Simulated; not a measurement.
## Zr (P6_3/mmc, 2 atoms in the cell): pressure against volume, fitted and tested on a withheld row

System: Zr (P6_3/mmc, 2 atoms in the cell), 2 Zr in the cell. From the study “Phonons of Zr (P6_3/mmc, 2 atoms in the cell) against volume”.

Method: DFT PBEsol, scalar-relativistic, plane waves, PAW; PAW set soft_1. Settings shared by all rows: cutoff 420 eV, 15×15×8 k-mesh. The PAW files were made for PBE; the program adapts parts of them to the functional of the run, but their partial waves stay those of PBE, an approximation that was not tested in this session. Only the zone centre was solved, so an instability at another wavevector cannot show here.

Each row is one cell with its response, relaxed at fixed volume as far as symmetry leaves anything free; energies are extrapolated to zero smearing, and E0 is that at rest; shape and atoms are relaxed in each cell where symmetry leaves them free; all runs use 15×15×8 k points and Methfessel-Paxton smearing of 0.2 eV.

The table, with one value held back:

```tsv
volume (Å³/atom)	pressure (GPa)
20.216	11.94
20.665	9.17
21.115	6.61
21.564	4.24
22.013	2.04
22.238	1.00
22.462	0.00
22.912	?
23.361	-3.62
23.81	-5.22
```

**Question.** What pressure should the row at volume = 22.912 Å³/atom hold? Fit a suitable law to the other rows.

**Law.** The bulk modulus is B = −dP/d ln V, and it changes with volume, so the pressure is fitted as a parabola in u = ln(V/22.238). In symbols, P = c0 + c1 u + c2 u², with pressure in GPa.

**Fit.** Least squares on 9 rows gives c0 = 0.99657, c1 = -100.887 and c2 = 145.119.

```tsv
volume (Å³/atom)	u	computed	fit	computed − fit
20.216	-0.095328	11.94	11.933	0.007
20.665	-0.073361	9.17	9.179	-0.009
21.115	-0.051819	6.61	6.614	-0.004
21.564	-0.030777	4.24	4.239	0.001
22.013	-0.010169	2.04	2.038	0.002
22.238	0	1.00	0.997	0.003
22.462	0.010022	0.00	0.000	0.000
23.361	0.049265	-3.62	-3.621	0.001
23.81	0.068303	-5.22	-5.217	-0.003
```

At V = 22.238, where u = 0, the slope gives B = −dP/d ln V = 101 GPa. The fit crosses zero pressure at u = 0.01, V = 22.46 Å³/atom.

**Prediction.** At volume = 22.912 Å³/atom, u = 0.029858, so the law predicts -1.886 GPa. The computed value is -1.89 GPa, within one unit of its last digit of the prediction. The row lies between fitted rows, so this is an interpolation. The miss is of the size of the rounding of the printed values.

Measured cost of this study's runs, whether or not they are used above (PBEsol, Zr, 2 atoms, k-mesh 15×15×8, cutoff 420 eV), all on 4 threads of Arm Neoverse N1, shared host:

| run | runs | wall time |
| --- | --- | --- |
| cell relaxation | 11 | 6.1 to 13 s each |
| DFPT phonons | 10 | 27 to 31 s each |

[Logs are printed without paths, hosts, clocks, repeated set-up lines and the standing remarks that a program may print on its own settings, such as how far it seeks lower states.]

[Hosts, paths, dates, database ids (printed as entryN), source tags and the programs' standing remarks are cut or masked in the printed files.]
